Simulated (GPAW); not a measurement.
**Quasiparticle gap of CsBr (Fm-3m) in GPAW**

Aim: the G0W0 gap of CsBr (Fm-3m) on LDA, step by step.

Program: GPAW 26.7.0. Level of theory: LDA and many-body steps on it, plane waves. Results are calculated unless marked as measured.

### Step 1. The starting structure

It takes space group Fm-3m (No. 225, cubic). Conventional cell: a = 7.322 Å, b = 7.322 Å, c = 7.322 Å, α = 90.00°, β = 90.00°, γ = 90.00°. Nearest to Cs lie 6 Br at 3.66 Å. Br has 6 Cs at 3.66 Å nearest. Farther neighbours and most contacts between anions are not listed.

The cell and positions are those that the Materials Project relaxed with its own functionals (PBE, PBE+U or r2SCAN), kept fixed. This is not the form that CsBr usually takes at ambient conditions. Spin-orbit coupling is left out unless a step names it.

### Step 2. Ground state

This step: GPAW 26.7.0; DFT, LDA, plane waves, PAW.

The ground-state density comes first.

Input file run.py:

```python
import json
import numpy as np
from gpaw.mpi import world
from ase import Atoms
from gpaw import GPAW, PW, FermiDirac

atoms = Atoms(['Cs', 'Br'],
    cell=[[0.0000000000, 3.6610350593, 3.6610350593],
      [3.6610350593, 0.0000000000, 3.6610350593],
      [3.6610350593, 3.6610350593, 0.0000000000]],
    scaled_positions=[[0.0000000000, 0.0000000000, 0.0000000000],
      [0.5000000000, 0.5000000000, 0.5000000000]],
    pbc=(True, True, True))
calc = GPAW(mode=PW(450),
    xc='LDA',
    kpts={'size': (6, 6, 6), 'gamma': True},
    occupations=FermiDirac(0.001),
    nbands=-7,
    convergence={'density': 1e-6, 'bands': -3},
    maxiter=100,
    txt='gs.txt')
atoms.calc = calc
res = {'energy': atoms.get_potential_energy()}
kpts = calc.get_ibz_k_points()
res['kpts'] = kpts
res['eigenvalues'] = [calc.get_eigenvalues(kpt=k) for k in range(len(kpts))]
res['n_electrons'] = calc.get_number_of_electrons()
calc.write('gs.gpw')

if world.rank == 0:
    with open('result.json', 'w') as f:
        json.dump(res, f, default=lambda x: x.tolist())
```

Started as:

```console
> mpirun -n 4 gpaw python run.py
```

Numbers of over 12 decimals in the logs are rounded to 6 here.

The log of the run:

```text
__  _  _
 | _ |_)|_||  |
 |__||  | ||/\| - 26.7.0

Input parameters:
  mode=PW(ecut=450.000000),
  convergence={'density': 1e-06, 'bands': -3},
  kpts=MonkhorstPack(size=(6, 6, 6), gamma=True),
  maxiter=100,
  nbands=-7,
  occupations=Occupations(name='fermi-dirac', width=0.001, fixmagmom=False),
  xc=XC(name='LDA')
  [... matrices ...]
Diagonalizing LCAO Hamiltonian
Converting LCAO to pw mode

                   Br

       Cs

Atoms  # Å, Bohr magnetons
|   | symbol |        x |        y |        z |    initial magnetic moments |
| 0 |     Cs | 0.000000 | 0.000000 | 0.000000 | ( 0.0000,  0.0000,  0.0000) |
| 1 |     Br | 3.661035 | 3.661035 | 3.661035 | ( 0.0000,  0.0000,  0.0000) |

Unit cell  # Å
| periodic |        x |        y |        z |  lengths |    angles |
|      yes | 0.000000 | 3.661035 | 3.661035 | 5.177485 | 60.000000 |
|      yes | 3.661035 | 0.000000 | 3.661035 | 5.177485 | 60.000000 |
|      yes | 3.661035 | 3.661035 | 0.000000 | 5.177485 | 60.000000 |

Number of symmetries: 48
Symmetry operations  # r_c * U_cc + t_c -> r_c
|    | kind |            matrix            |
|  0 |  σ   |  1, 0, 0,  1, 0,-1,  1,-1, 0 |
|  1 |  C2  |  1, 0, 0,  1,-1, 0,  1, 0,-1 |
|  2 |  E   |  1, 0, 0,  0, 1, 0,  0, 0, 1 |
|  3 |  σ   |  1, 0, 0,  0, 0, 1,  0, 1, 0 |
|  4 |  C4  |  1, 0,-1,  1, 0, 0,  1,-1, 0 |
|  5 |  S6  |  1, 0,-1,  1,-1, 0,  1, 0, 0 |
|  6 |  σ   |  1, 0,-1,  0, 1,-1,  0, 0,-1 |
|  7 |  C3  |  1, 0,-1,  0, 0,-1,  0, 1,-1 |
|  8 |  S6  |  1,-1, 0,  1, 0, 0,  1, 0,-1 |
|  9 |  C4  |  1,-1, 0,  1, 0,-1,  1, 0, 0 |
| 10 |  C3  |  1,-1, 0,  0,-1, 1,  0,-1, 0 |
| 11 |  σ   |  1,-1, 0,  0,-1, 0,  0,-1, 1 |
| 12 |  σ   |  0, 1, 0,  1, 0, 0,  0, 0, 1 |
| 13 |  C4  |  0, 1, 0,  0, 1,-1, -1, 1, 0 |
| 14 |  C3  |  0, 1, 0,  0, 0, 1,  1, 0, 0 |
| 15 |  S6  |  0, 1, 0, -1, 1, 0,  0, 1,-1 |
| 16 |  C2  |  0, 1,-1,  1, 0,-1,  0, 0,-1 |
| 17 |  σ   |  0, 1,-1,  0, 1, 0, -1, 1, 0 |
| 18 |  S4  |  0, 1,-1,  0, 0,-1,  1, 0,-1 |
| 19 |  C4  |  0, 1,-1, -1, 1, 0,  0, 1, 0 |
| 20 |  C3  |  0, 0, 1,  1, 0, 0,  0, 1, 0 |
| 21 |  σ   |  0, 0, 1,  0, 1, 0,  1, 0, 0 |
| 22 |  S6  |  0, 0, 1,  0,-1, 1, -1, 0, 1 |
| 23 |  C4  |  0, 0, 1, -1, 0, 1,  0,-1, 1 |
| 24 |  S4  |  0, 0,-1,  1, 0,-1,  0, 1,-1 |
| 25 |  C3  |  0, 0,-1,  0, 1,-1,  1, 0,-1 |
| 26 |  C2  |  0, 0,-1,  0,-1, 0, -1, 0, 0 |
| 27 |  S6  |  0, 0,-1, -1, 0, 0,  0,-1, 0 |
| 28 |  S4  |  0,-1, 1,  1,-1, 0,  0,-1, 0 |
| 29 |  C4  |  0,-1, 1,  0, 0, 1, -1, 0, 1 |
| 30 |  C2  |  0,-1, 1,  0,-1, 0,  1,-1, 0 |
| 31 |  σ   |  0,-1, 1, -1, 0, 1,  0, 0, 1 |
| 32 |  C3  |  0,-1, 0,  1,-1, 0,  0,-1, 1 |
| 33 |  S6  |  0,-1, 0,  0, 0,-1, -1, 0, 0 |
| 34 |  S4  |  0,-1, 0,  0,-1, 1,  1,-1, 0 |
| 35 |  C2  |  0,-1, 0, -1, 0, 0,  0, 0,-1 |
| 36 |  C2  | -1, 1, 0,  0, 1, 0,  0, 1,-1 |
| 37 |  S6  | -1, 1, 0,  0, 1,-1,  0, 1, 0 |
| 38 |  S4  | -1, 1, 0, -1, 0, 1, -1, 0, 0 |
| 39 |  C3  | -1, 1, 0, -1, 0, 0, -1, 0, 1 |
| 40 |  S6  | -1, 0, 1,  0, 0, 1,  0,-1, 1 |
| 41 |  C2  | -1, 0, 1,  0,-1, 1,  0, 0, 1 |
| 42 |  C3  | -1, 0, 1, -1, 1, 0, -1, 0, 0 |
| 43 |  S4  | -1, 0, 1, -1, 0, 0, -1, 1, 0 |
| 44 |  C2  | -1, 0, 0,  0, 0,-1,  0,-1, 0 |
| 45 |  i   | -1, 0, 0,  0,-1, 0,  0, 0,-1 |
| 46 |  σ   | -1, 0, 0, -1, 1, 0, -1, 0, 1 |
| 47 |  C2  | -1, 0, 0, -1, 0, 1, -1, 1, 0 |

BZ-sampling:
  Number of BZ points: 216
  Number of IBZ points: 16

  Monkhorst-Pack size: [6, 6, 6]
  Monkhorst-Pack shift: [0.083333, 0.083333, 0.083333]

K-points  # in reciprocal-cell coordinates
|     |                                coordinates |     weight |
|   0 | (  0.00000000,   0.00000000,   0.00000000) | 0.00462963 |
|   1 | (  0.16666667,   0.16666667,   0.00000000) | 0.02777778 |
|   2 | (  0.16666667,   0.16666667,   0.16666667) | 0.03703704 |
|   3 | (  0.33333333,   0.16666667,   0.16666667) | 0.05555556 |
|   4 | (  0.33333333,   0.33333333,  -0.33333333) | 0.05555556 |
|   5 | (  0.33333333,   0.33333333,   0.00000000) | 0.02777778 |
|   6 | (  0.33333333,   0.33333333,   0.16666667) | 0.11111111 |
|   7 | (  0.33333333,   0.33333333,   0.33333333) | 0.03703704 |
|   8 | (  0.50000000,   0.33333333,  -0.33333333) | 0.11111111 |
|   9 | (  0.50000000,   0.33333333,  -0.16666667) | 0.05555556 |
| ... |                                            |            |
|  15 | (  0.50000000,   0.50000000,   0.50000000) | 0.01851852 |

Plane wave coefficients: 2158
Cutoff: 450.000000 eV

Spin-components: 1 (collinear spins)
Bands:           15
Projectors:      10
Spin-degeneracy: 2
Datatype:        complex128

  Storage: CPU
  Wave functions: 8_098_560 bytes (2_024_640 per core)
  Projectors: 11_337_984 bytes (2_834_496 per core)
  [... matrices ...]
Parallelization:
  kpt:    4
  domain: 1
  band:   1

Density:
  Valence electrons: 16.0
  Components: 1
  Grid points: [27 27 27]
  Charge: 0.0  # |e|

Potential:
  Grid points: [27 27 27]

species:
  Cs:
    name:    Caesium
    Z:       55.0
    valence: 9
    core:    46
    charge:  0.0  # [|e|]
    compensation charges:
      type: gauss
      rc: 0.33  # [Å]
      lmax: 2
    cutoffs:
      filter: 2.06  # [Å]
      core: 2.51  # [Å]
    projectors
    | kind |    occ | energy [eV] | rcut [Å] |
    |   5s |  2.000 |     -26.872 |    1.164 |
    |   6s |  1.000 |      -2.224 |    1.164 |
    |   5p |  6.000 |     -13.611 |    1.058 |
    |    p |        |      13.601 |    1.058 |
    |    d |        |       0.000 |    1.058 |

    Using partial waves for Cs as LCAO basis

  Br:
    name:    Bromine
    Z:       35.0
    valence: 7
    core:    28
    charge:  0.0  # [|e|]
    compensation charges:
      type: gauss
      rc: 0.35  # [Å]
      lmax: 2
    cutoffs:
      filter: 1.98  # [Å]
      core: 2.38  # [Å]
    projectors
    | kind |    occ | energy [eV] | rcut [Å] |
    |   4s |  2.000 |     -20.306 |    1.111 |
    |   4p |  5.000 |      -8.003 |    1.111 |
    |    s |        |       6.906 |    1.111 |
    |    p |        |      19.208 |    1.111 |
    |    d |        |       0.000 |    1.111 |

    Using partial waves for Br as LCAO basis

Reference energy: -282446.809654  # eV

eigensolver:
  PPCG
  Converge bands: -3
  niter=2

density mixing:
  MSR1-Mixer
  Pratt-step length: 0.05
  Maximum mixing coefficient: 0.75
  Old densities: 10
  SVD Regularization: 0.005
  Good broyden scale: 1.0
  Trust region scale: 1.0
  Backstep threshold: 4.0
  History deletion threshold: 6.0
  Fourier metric: weight=20.0, sigma=0.015

occupation numbers:
  Fermi-Dirac:
    width: 0.0010  # eV

poisson solver:
  ecut: 3600.000000  # eV

xc functional:
  name: None

Initialization done in: 1.381 s

convergence criteria:
- Maximum integral of absolute [dens]ity change: 1e-06 electrons / valence electron
- Maximum [total energy] change in last 3 cyles: 0.0005 eV / valence electron
- Maximum integral of absolute [eigenst]ate change: 4e-08 eV^2 / valence electron
maximum number of iterations: 100

SCF iterations
|iter     |     time |      energy | eigst |  dens |
|iter:   1|  |   -6.961978 | +1.35 |       |
|iter:   2|  |   -6.904918 | +0.34 | -1.23 |
|iter:   3|  |   -6.652042 | -0.24 | -1.26 |
|iter:   4|  |   -6.646871 | -1.09 | -1.74 |
|iter:   5|  |   -6.646432c| -1.54 | -2.19 |
|iter:   6|  |   -6.646455c| -2.94 | -2.84 |
|iter:   7|  |   -6.646458c| -4.01 | -3.48 |
|iter:   8|  |   -6.646458c| -4.82 | -4.28 |
|iter:   9|  |   -6.646458c| -5.56 | -5.33 |
|iter:  10|  |   -6.646458c| -6.58 | -5.76 |
|iter:  11|  |   -6.646458c| -7.48c| -6.61c|

Converged in 11 steps
SCF loop duration: 2.431 s (0.221 s/step)
Energy contributions relative to reference atoms: (reference = -282446.809654)
  [... matrices ...]
Energy contributions:
  Kinetic:           4.815916
  Coulomb:          -4.953573
  Zero:             -0.070467
  External:          0.000000
  Xc:               -6.438334
  Entropy:          -0.000000
  Spinorbit:         0.000000
  ----------------------------
  Free energy:      -6.646458
  Extrapolated:     -6.646458

dipole moment: (-41.231296, -41.231296, -41.231296)  # |e|*Ang

Fermi level: 1.772
Eigenvalues  # (at kpt = [0.000, 0.000, 0.000])
| band index |      eig [eV] | occ [0-2] |
|          0 |       -19.217 |     2.000 |
|          1 |       -11.922 |     2.000 |
|          2 |        -5.938 |     2.000 |
|          3 |        -5.938 |     2.000 |
|          4 |        -5.938 |     2.000 |
|          5 |         0.159 |     2.000 |
|          6 |         0.159 |     2.000 |
|          7 |         0.159 |     2.000 |
|          8 |         4.099 |     0.000 |
|          9 |         6.425 |     0.000 |
|         10 |         6.425 |     0.000 |
|         11 |         6.425 |     0.000 |
|         12 |         7.247 |     0.000 |
|         13 |         7.247 |     0.000 |
|         14 |         9.708 |     0.000 |

Gap: 3.940 eV
Transition (v -> c):
  (s=0, k=0, n=7, [0.00, 0.00, 0.00]) -> (s=0, k=0, n=8, [0.00, 0.00, 0.00])
No difference between direct/indirect transitions
# Writing to gs.gpw (mode='')
  [... matrices ...]
```

The job ended after 5.6 s (4 MPI ranks of Intel Xeon Platinum 8559C (Emerald Rapids), shared host; peak memory 0.67 GiB; 21 s of CPU time).

This step gave:

| Property | Result |
| --- | --- |
| total energy | -6.646 eV |
| gap | 3.940 eV |
| k of the valence top | 0, 0, 0 |
| k of the conduction bottom | 0, 0, 0 |
| least direct gap | 3.940 eV |

The gap is direct, at Γ.

### Step 3. Empty states on the mesh, 4×4×4 mesh, 126 bands

The sums over transitions need many empty states on a uniform mesh; this step solves for them.

Input file run.py:

```python
import json
import numpy as np
from gpaw.mpi import world
from gpaw import GPAW

calc = GPAW('gs.gpw').fixed_density(kpts={'size': (4, 4, 4), 'gamma': True},
    nbands=147,
    convergence={'bands': 126},
    txt='nscf.txt')
calc.write('full.gpw', mode='all')
res = {}
kpts = calc.get_ibz_k_points()
res['kpts'] = kpts
res['eigenvalues'] = [calc.get_eigenvalues(kpt=k) for k in range(len(kpts))]
res['n_electrons'] = calc.get_number_of_electrons()

if world.rank == 0:
    with open('result.json', 'w') as f:
        json.dump(res, f, default=lambda x: x.tolist())
```

Started as:

```console
> mpirun -n 4 gpaw python run.py
```

The log of the run:

```text
Diagonalizing LCAO Hamiltonian
Converting LCAO to pw mode
convergence criteria:
- Maximum integral of absolute [eigenst]ate change: 4e-08 eV^2 / valence electron
maximum number of iterations: 100

SCF iterations
|iter     |     time |      energy | eigst |  dens |
|iter:   1|  |             | +4.33 |       |
|iter:   2|  |             | +3.12 |       |
|iter:   3|  |             | +1.98 |       |
[...]
|iter:  13|  |             | -6.88 |       |
|iter:  14|  |             | -7.33 |       |
|iter:  15|  |             | -7.72c|       |
SCF steps: 15
  __  _  _
 | _ |_)|_||  |
 |__||  | ||/\| - 26.7.0

Input parameters:
  mode=PW(ecut=450.000000),
  convergence={'bands': 126},
  gpts=array([27, 27, 27]),
  kpts=MonkhorstPack(size=(4, 4, 4), gamma=True),
  maxiter=100,
  nbands=147,
  occupations=Occupations(name='fermi-dirac', width=0.001, fixmagmom=False),
  parallel={},
  xc=XC(name='LDA')
# Writing to full.gpw (mode='all')
  [... matrices ...]

timing:  # [seconds]
  Total: 0.050  # ━━━━━━━━━━━━━━━━━━━━━━━━━━━━━━━━━━━━━━━━━━━━━━━━━━━━━━━━━━━
```

The job ended after 17 s (4 MPI ranks; peak memory 0.8 GiB; 65 s of CPU time).

Numbers from this step:

- gap: 3.940 eV
- k of the valence top: 0, 0, 0
- k of the conduction bottom: 0, 0, 0
- least direct gap: 3.940 eV
- k points computed: 8
- lowest point of the top converged band, above the valence top: 61.5337 eV

On this mesh the gap is 3.940 eV.

### Step 4. Screening and self-energy, 4×4×4 mesh, 116 bands, screening to 65 eV

Now the one-shot GW correction: screening in the RPA, then the self-energy of the levels asked for.

This step: G0W0 on LDA, plane waves, PAW.

Input file run.py:

```python
import json
import numpy as np
from gpaw.mpi import world
from gpaw.response.g0w0 import G0W0

gw = G0W0('full.gpw',
    filename='gw',
    kpts=[0],
    bands=(6, 10),
    ecut=65,
    nbands=116,
    integrate_gamma='WS',
    ppa=True)
gw.calculate()
res = {mode: {k: v for k, v in r.items() if k != 'sigma_eskwn'}
       for mode, r in gw.all_results.items()}

if world.rank == 0:
    with open('result.json', 'w') as f:
        json.dump(res, f, default=lambda x: x.tolist())
```

Started as:

```console
> mpirun -n 4 gpaw python run.py
```

The log of the run:

```text
Using integrator: PointIntegrator
FrequencyGridDescriptor(from 0.000+0.000j to 0.000+27.211j eV, 2 points)
Nonperiodic BCs:  [False False False]
Using integrator: PointIntegrator
FrequencyGridDescriptor(from 0.000+0.000j to 0.000+27.211j eV, 2 points)
Nonperiodic BCs:  [False False False]
  ___  _ _ _
 |   || | | |
 | | || | | |
 |__ ||_____|
 |___|

BZ k-points: Symmetries present (total): 48

  [... matrices ...]
64 k-points: 4 x 4 x 4 Monkhorst-Pack grid + [1/8,1/8,1/8]
8 k-points in the irreducible part of the Brillouin zone
       k-points in crystal coordinates                weights
   0:     0.00000000    0.00000000    0.00000000          1/64
   1:     0.25000000    0.25000000    0.00000000          6/64
   2:     0.25000000    0.25000000    0.25000000          8/64
   3:     0.50000000    0.25000000   -0.25000000          6/64
   4:     0.50000000    0.25000000    0.25000000         12/64
   5:     0.50000000    0.50000000    0.00000000          3/64
   6:     0.50000000    0.50000000    0.25000000         24/64
   7:     0.50000000    0.50000000    0.50000000          4/64

Distributing spins, k-points and bands (1 x 1 x 4) over 4 processes
Number of blocks: 1

Quasi particle states:
k-points (IBZ indices): [0]
Band range: (6, 10)
  [... matrices ...]
Computational parameters:
Plane wave cut-off: 65 eV
Number of bands: 116
Coulomb cutoff: None
Broadening: 0.1 eV

fxc modes: GW
Kernel: RPA
Using Godby-Needs plasmon-pole approximation:
  Fitting energy: i*E0, E0 = 1.000 Hartree
Summing all q:

Calculating screened Coulomb potential
No Coulomb truncation
FrequencyGridDescriptor(from 0.000+0.000j to 0.000+27.211j eV, 2 points)
Removing empty qpoint cache files...

Calculating chi0 body with:
    Ground state adapter containing:
    Number of spins: 1
    Number of kpoints: 64
    Number of irreducible kpoints: 8
    Number of completely occupied states: 8
    Number of partially occupied states: 8
    Occupied states memory: 2.402710 M / cpu

    Linear response parametrization:
    q_c: [0.0, 0.0, 0.0]
    Number of frequency points: 2
    Planewave cutoff: 65.0
    Number of bands: 116
    Number of planewaves: 113
    Broadening (eta): 1e-06
    comm.size: 4
    kncomm.size: 4
    blockcomm.size: 1

    Memory estimate of potentially large arrays:
        chi0_wGG: 0.389679 M / cpu
Integrating chi0 body.

Symmetries of q_c:
    Direct symmetries (Uq -> q): 48
    Indirect symmetries (TUq -> q): 0
In total 48 allowed symmetries.

  [... matrices ...]
8 groups of equivalent kpoints. 87.5% reduction.

Integral kind: response function
Integrating chi0 head and wings.

Symmetries of q_c:
    Direct symmetries (Uq -> q): 48
    Indirect symmetries (TUq -> q): 0
In total 48 allowed symmetries.

  [... matrices ...]
8 groups of equivalent kpoints. 87.5% reduction.

Integral kind: response function wings

Calculating chi0 body with:
    Ground state adapter containing:
    Number of spins: 1
    Number of kpoints: 64
    Number of irreducible kpoints: 8
    Number of completely occupied states: 8
    Number of partially occupied states: 8
    Occupied states memory: 2.402710 M / cpu

    Linear response parametrization:
[... the further q-points ...]

Results:
f:      Occupation numbers
eps:     KS-eigenvalues [eV]
vxc:     KS vxc [eV]
exx:     Exact exchange [eV]
sigma:   Self-energies [eV]
dsigma:  Self-energy derivatives
Z:       Renormalization factors
qp:      QP-energies [eV]

k-point 0 (0): (0.000, 0.000, 0.000)                GW
band       f     eps     vxc     exx   sigma  dsigma       Z      qp
                                                                   GW
   6   1.000   0.159 -15.461 -19.091   1.988  -0.235   0.810  -1.170
   7   1.000   0.159 -15.461 -19.091   1.988  -0.235   0.810  -1.170
   8   0.000   4.099  -7.834  -3.899  -2.729  -0.148   0.871   5.151
   9   0.000   6.425  -8.110  -3.720  -2.885  -0.155   0.866   7.728
```

Run time: 28 s. Hardware: 4 MPI ranks; peak memory 1.2 GiB; 1.9 min of CPU time.

Numbers from this step:

- G0W0 gap on the points computed: 6.320 eV
- least direct G0W0 gap on the computed points: 6.320 eV
- Z at the valence top: 0.8096
- Z at the conduction bottom: 0.8711
- starting gap on the mesh: 3.940 eV
- k of the valence top: 0, 0, 0
- k of the conduction bottom: 0, 0, 0

The gap on the mesh goes from 3.94 eV to 6.32 eV, a correction of +2.38 eV.

Limits: finite bands, cutoff and mesh; no spin-orbit coupling. v1 is the top filled band, c1 the lowest empty one. Levels before and after the correction, in eV, zero at the valence-band top of each column:

```csv
,conduction bottom,valence top
Kohn-Sham,3.94,0.00
G0W0,6.32,0.00
```

|  | level | energy (eV) |
| --- | --- | --- |
| Kohn-Sham | Γ v2-v1 | 0.000 |
| Kohn-Sham | Γ c1 | 3.940 |
| Kohn-Sham | Γ c2 | 6.266 |
| G0W0 | Γ v2-v1 | 0.000 |
| G0W0 | Γ c1 | 6.320 |
| G0W0 | Γ c2 | 8.898 |

### Step 5. Where the time went

Times are wall times on 4 MPI ranks of Intel Xeon Platinum 8559C (Emerald Rapids), shared host, good to a factor of about two.

```csv
step,time,share,memory (GiB)
ground state,5.6 s,11 %,0.67
empty states on the mesh,17 s,33 %,0.8
screening and self-energy,28 s,56 %,1.2
```

### Step 6. Summary of results

```yaml
lda_gap: 3.94 eV, direct
g0w0_gap_on_the_mesh: 6.32 eV
gw_settings: 4×4×4 mesh, 116 bands, screening to 65 eV, Godby-Needs plasmon pole
known_limits: not at the basis limit; no spin-orbit coupling
```

**Reading.** G0W0 moves the gap on the mesh from 3.94 eV to 6.32 eV (+2.38 eV), with Z of 0.81 and 0.87 at the edges. Only 1 of the mesh's irreducible points was corrected, so a valley elsewhere could overtake. The dearest step here is «screening and self-energy». Bands and cutoff are finite, so the gap is not at the basis limit. The miss can reach some tenths of an eV and take either sign; the mesh is an error of its own. These stock PAW sets were not made for GW; the filled d or f shell of Br lies in the frozen core, which bears on start and correction. In the G0W0 run levels were corrected at 1 k point alone, so a gap called «on the mesh» is the least over those, and an edge elsewhere would be missed. The many-body steps are scalar-relativistic: spin-orbit coupling is not in them.

[Paths, hosts, dates, memory and timing lines, banners, echoed tables and standing remarks are left out of the program output.]

[Logs are printed without paths, hosts, clocks, repeated set-up lines and the standing remarks that a program may print on its own settings, such as how far it seeks lower states.]

[Runs of the session that timed out or met a known fault of the program may be left out.]

[Hosts, paths, dates, database ids (printed as entryN), source tags and the programs' standing remarks are cut or masked in the printed files.]
